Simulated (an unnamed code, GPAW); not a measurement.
# Optical response of a layer of ZnCl2 (model structure)

Wanted: the polarisability per area and the absorbance of a ZnCl2 (model structure) sheet. The structure is a model built here, which may or may not match a known phase. The cell is first relaxed with the unnamed code.

Calculated with GPAW 26.7.0; DFT, RPBE, plane-wave PAW (GPAW data sets), scalar-relativistic, RPA, optical limit.

Report form: the programs' logs are mostly left out.

### Step 1. The starting structure

The cell holds 3 atoms: 1 Zn and 2 Cl. Its edges and angles: a = 3.845 Å, b = 3.845 Å, c = 29.223 Å, α = 90.0°, β = 90.0°, γ = 90.0°. All Cd replaced by Zn in a single layer of CdCl2. Vacuum lies along c. The height across the vacuum is the one that the program set for its solve, not the one typed.

### Step 2. Relaxation

The structure was built or cut out here, so it is relaxed before any spectrum is computed.

This step: DFT, RPBE, plane-wave PAW, default files, scalar-relativistic, relaxation (unnamed code).

Input file input.yaml:

```yaml
crystal:
  lattice:
    - [3.84510414, 0.0, 0.0]
    - [0.0, 3.84510414, 0.0]
    - [0.0, 0.0, 18.87485745]
  atoms:
    - { symbol: Zn, position: [0.0, 0.0, 0.5] }
    - { symbol: Cl, position: [0.5, 0.0, 0.42817726] }
    - { symbol: Cl, position: [0.0, 0.5, 0.57182274] }
  periodic: [true, true, false]
kpoints:
  mp_grid: { grid: [6, 6, 1] }
scf:
  occupations: { method: fermi_dirac, width: 0.05 }
hamiltonian:
  xc: rpbe
output:
  forces: true
  stress: true
relax:
  f_tol: 0.02
  max_steps: 50
  cell: {}
```

On the command line:

```sh
dft run input.yaml --threads 1 --pin off --max-ram 4096MiB --backend cpu --events-out ev --progress --plain --runs-dir out
```

Elapsed: 23 s, on 1 thread of Arm Neoverse V1, shared host; peak memory 0.47 GiB.

With the open boundary the program solves in a cell lengthened to 29.2 Å along the normal; volumes below are of that cell.

The steps of the relaxation:

```
step  energy less that of the first step (eV)  largest force component (eV/Å)  volume (Å³)
   1                                   0.0000                          0.1047       432.05
   2                                  -0.0024                          0.0388       430.32
   3                                  -0.0035                          0.0142       427.44
  4*                                  -0.0032                          0.0142       427.44
```

Relaxation steps marked * repeat the geometry before them on a plane-wave basis chosen anew for their cell, so energy and pressure can jump there.

The run keeps the 8 symmetry operations that it works with, so distortions that break them were not tested.

```
cell as run  before  after  change
      a (Å)   3.845  3.825  -0.5 %
      b (Å)   3.845  3.825  -0.5 %
```

The atoms that moved most (Å, along periodic axes as changes of fractional coordinates times the final cell, across vacuum about the mean position):

```
atom     dx     dy      dz  length
 Cl3  0.000  0.000  -0.011   0.011
 Cl2  0.000  0.000   0.011   0.011
```

The relaxed structure:

```xyz
3
Lattice="3.8245 0.0000 0.0000 0.0000 3.8245 0.0000 0.0000 0.0000 29.2226" Properties=species:S:1:pos:R:3
Zn    0.0000    0.0000    9.4374
Cl    1.9123    0.0000    8.0926
Cl    0.0000    1.9123   10.7823
```

The relaxation ends with a largest force component of 0.014 eV/Å.

### Step 3. Ground state

First the ground state: is it a metal or has it a gap?

This step: DFT, RPBE, plane-wave PAW (GPAW data sets), scalar-relativistic, ground state (GPAW 26.7.0).

The cell differs from the one that the last finished run ended in (c 29.223 → 18.875 Å).

Input file gs.py:

```python
from ase import Atoms
from ase.dft.bandgap import bandgap
from gpaw import GPAW, PW, FermiDirac

atoms = Atoms(['Zn', 'Cl', 'Cl'],
              cell=[[3.824533553100, 0.000000000000, 0.000000000000],
                    [0.000000000000, 3.824533553100, 0.000000000000],
                    [0.000000000000, 0.000000000000, 18.874857450000]],
              scaled_positions=[[0.000000000000, 0.000000000000, 0.500000000000],
                                [0.500000000000, 0.000000000000, 0.428750068900],
                                [0.000000000000, 0.500000000000, 0.571249931100]],
              pbc=[True, True, False])
atoms.calc = GPAW(mode=PW(500), xc='RPBE', kpts={'size': (6, 6, 1), 'gamma': True},
                  occupations=FermiDirac(0.05), maxiter=150, txt='gs.txt')
print('energy (eV)', atoms.get_potential_energy())
print('Fermi level (eV)', atoms.calc.get_fermi_level())
print('valence electrons', atoms.calc.get_number_of_electrons())
print('gap (eV)', bandgap(atoms.calc, output=None)[0])
print('direct gap (eV)', bandgap(atoms.calc, direct=True, output=None)[0])
atoms.calc.write('gs.gpw')
```

On the command line:

```sh
OMP_NUM_THREADS=1 python gs.py
```

Numbers from this step:

* energy: -7.565 eV
* Fermi energy: -3.263 eV
* gap on the k-mesh: 4.195 eV
* direct gap on the mesh: 4.195 eV
* electrons: 26

There is a gap, 4.20 eV on this mesh (points off the mesh can give less), so no carriers' term is needed.

### Step 4. Bands for the response

The response needs many more empty bands than the density does.

This step: DFT, RPBE, plane-wave PAW (GPAW data sets), scalar-relativistic, bands at fixed density (GPAW 26.7.0).

Input file nscf.py:

```python
from ase.dft.bandgap import bandgap
from gpaw import GPAW, FermiDirac

calc = GPAW('gs.gpw').fixed_density(kpts={'size': (18, 18, 1), 'gamma': True}, nbands=62, convergence={'bands': 56},
                                    occupations=FermiDirac(0.001), txt='nscf.txt')
print('gap (eV)', bandgap(calc, output=None)[0])
print('direct gap (eV)', bandgap(calc, direct=True, output=None)[0])
print('top band over the Fermi level (eV)', min(calc.get_eigenvalues(kpt=k)[55] for k in range(len(calc.get_ibz_k_points()))) - calc.get_fermi_level())
calc.write('full.gpw', mode='all')
```

On the command line:

```sh
OMP_NUM_THREADS=1 python nscf.py
```

### Step 5. Dielectric function, RPA

Transitions between filled and empty bands, summed over the zone, give the optical response, so mesh, band count and broadening shape it.

The induced potential is part of this response.

This step: DFT, RPBE, plane-wave PAW (GPAW data sets), scalar-relativistic, RPA, optical limit (GPAW 26.7.0).

Input file df.py:

```python
from gpaw.response.df import DielectricFunction

df = DielectricFunction('full.gpw', frequencies={'type': 'nonlinear', 'domega0': 0.03, 'omega2': 8},
                        ecut=30,
                        eta=0.05,
                        nbands=56,
                        truncation='2D',
                        txt='df.txt')
for direction in ['x', 'z']:
    df.get_polarizability(xc='RPA', direction=direction, filename=f'df_{direction}.csv')
```

On the command line:

```sh
OMP_NUM_THREADS=1 python df.py
```

Read-outs, printed or worked out from the files:

```
static polarisability along x : 0.7922 Å
```

Some rows of df_x.csv (energy; Re and Im without local fields; Re and Im with them):

```text
0.000000, 0.985950, 0.000000, 0.792188, 0.000000
0.460735, 0.989334, 0.000739, 0.794964, 0.000606
0.943989, 1.000399, 0.001565, 0.804056, 0.001288
1.451455, 1.021199, 0.002565, 0.821217, 0.002122
1.984998, 1.055313, 0.003895, 0.849564, 0.003251
2.546682, 1.109528, 0.005910, 0.895162, 0.005009
3.138794, 1.199205, 0.009705, 0.972176, 0.008449
3.763875, 1.377883, 0.022240, 1.132088, 0.020460
4.424758, 1.511001, 0.411503, 1.237833, 0.418018
5.124608, 1.555062, 0.500448, 1.189999, 0.520952
5.866977, 2.249126, 1.468357, 1.761823, 1.188484
6.655862, 0.649187, 0.624375, 0.259158, 0.551432
7.495775, 1.268198, 1.348694, 0.850309, 0.983223
8.391833, 0.979620, 1.980157, 0.749484, 1.217579
9.349861, 0.897462, 1.638164, 0.486245, 0.862557
10.376517, 0.412610, 1.834828, 0.319907, 0.983545
11.479449, -1.137840, 1.589409, -0.197668, 1.280671
12.667487, -0.543430, 0.918980, -0.237032, 0.644133
13.950874, -0.708246, 0.563920, -0.414930, 0.624353
15.341572, -0.485805, 0.423679, -0.312982, 0.362876
16.853625, -0.397291, 0.384765, -0.199223, 0.280034
```

The absorbance of the free sheet, E ∥ x has structure finer than the step of the table below, so its rows give means over 0.5 eV, whole bins alone (the curve runs from 0 to 17.9 eV). Peaks (eV: height): 6.12: 7.99, 6.49: 5.85, 8.64: 8.12, 9.82: 6.80, 10.52: 7.61, 11.48: 8.54, 13.00: 6.05.

Sum at mesh points, not converged in k; values under the direct gap are tails of Lorentzian lines. Table of absorbance of the free sheet, E ∥ x by photon energy; means over each step:

```
photon energy (eV)  absorbance of the free sheet, E ∥ x (%)
               0.5                                   2.3e-4
               1.0                                   9.0e-4
               1.5                                  0.00215
               2.0                                  0.00425
               2.5                                  0.00780
               3.0                                   0.0144
               3.5                                   0.0304
               4.0                                    0.233
               4.5                                     1.29
               5.0                                     1.51
               5.5                                     2.15
               6.0                                     5.57
               6.5                                     3.52
               7.0                                     2.72
               7.5                                     4.00
               8.0                                     4.56
               8.5                                     6.65
               9.0                                     4.58
               9.5                                     5.72
              10.0                                     6.11
              10.5                                     6.79
              11.0                                     6.77
              11.5                                     7.70
              12.0                                     5.20
              12.5                                     5.02
              13.0                                     5.45
              13.5                                     5.83
              14.0                                     5.04
              14.5                                     4.63
              15.0                                     3.70
              15.5                                     3.25
              16.0                                     3.02
              16.5                                     3.22
              17.0                                     2.92
              17.5                                     3.25
```

The Im polarisability per area has structure finer than the step of the table below, so its rows give means over 0.5 eV, whole bins alone (the curve runs from 0 to 17.9 eV). Peaks (eV: height): E ∥ x 6.12: 2.23, 6.49: 1.50, 6.99: 0.847, 8.64: 1.61, 11.48: 1.28; E ∥ z 12.10: 0.241, 13.77: 0.405, 14.49: 0.390, 16.23: 0.432, 17.72: 0.444.

Sum at mesh points, not converged in k; values under the direct gap are tails of Lorentzian lines. Im polarisability per area against photon energy; means over each step:

```
photon energy (eV)  E ∥ x (Å)  E ∥ z (Å)
               0.5     6.6e-4     6.6e-5
               1.0    0.00138     1.4e-4
               1.5    0.00222     2.1e-4
               2.0    0.00331     3.0e-4
               2.5    0.00487     4.0e-4
               3.0    0.00749     5.4e-4
               3.5     0.0135     7.5e-4
               4.0     0.0891    0.00124
               4.5      0.455    0.00885
               5.0      0.483     0.0271
               5.5      0.627     0.0327
               6.0       1.55     0.0514
               6.5      0.889     0.0601
               7.0      0.629     0.0558
               7.5      0.872     0.0428
               8.0      0.938     0.0493
               8.5       1.32     0.0699
               9.0      0.840      0.107
               9.5       1.00     0.0888
              10.0       1.02      0.116
              10.5       1.09      0.111
              11.0       1.04      0.118
              11.5       1.14      0.134
              12.0      0.721      0.199
              12.5      0.665      0.161
              13.0      0.697      0.218
              13.5      0.721      0.315
              14.0      0.597      0.358
              14.5      0.526      0.354
              15.0      0.403      0.297
              15.5      0.341      0.298
              16.0      0.306      0.381
              16.5      0.317      0.412
              17.0      0.278      0.411
              17.5      0.301      0.403
```

### Step 6. Outcome

```json
{
 "static polarisability along x": "0.792 Å"
}
```

What this shows: At this level (RPBE, RPA) the ZnCl2 sheet has a static in-plane polarisability of 0.79 Å and absorbs 0.0 % of green light at normal incidence. On the mesh the gap is 4.19 eV and the least direct gap 4.20 eV. Excitons and phonon-assisted transitions are missing; RPBE gaps are as a rule too small, which pulls the onset down and the polarisability up. The curves end at 18 eV, about where the summed bands run out. GPAW gives the polarisability directly, with the Coulomb interaction cut off across the sheet. In this version of GPAW the matrix elements of the optical limit are incomplete, which can lower ε − 1 by up to a tenth where first-row anions or d states rule, and shift it by more in d metals. The sum runs over mesh points 0.09 Å⁻¹ apart with no interpolation, so peaks are partly noise of the mesh and static values carry its error.

[Machine, clock and banner lines and Python warnings are left out of the logs.]

[Logs are printed without paths, hosts, clocks, repeated set-up lines and the standing remarks that a program may print on its own settings, such as how far it seeks lower states.]

[Hosts, paths, dates, database ids (printed as entryN), source tags and the programs' standing remarks are cut or masked in the printed files.]
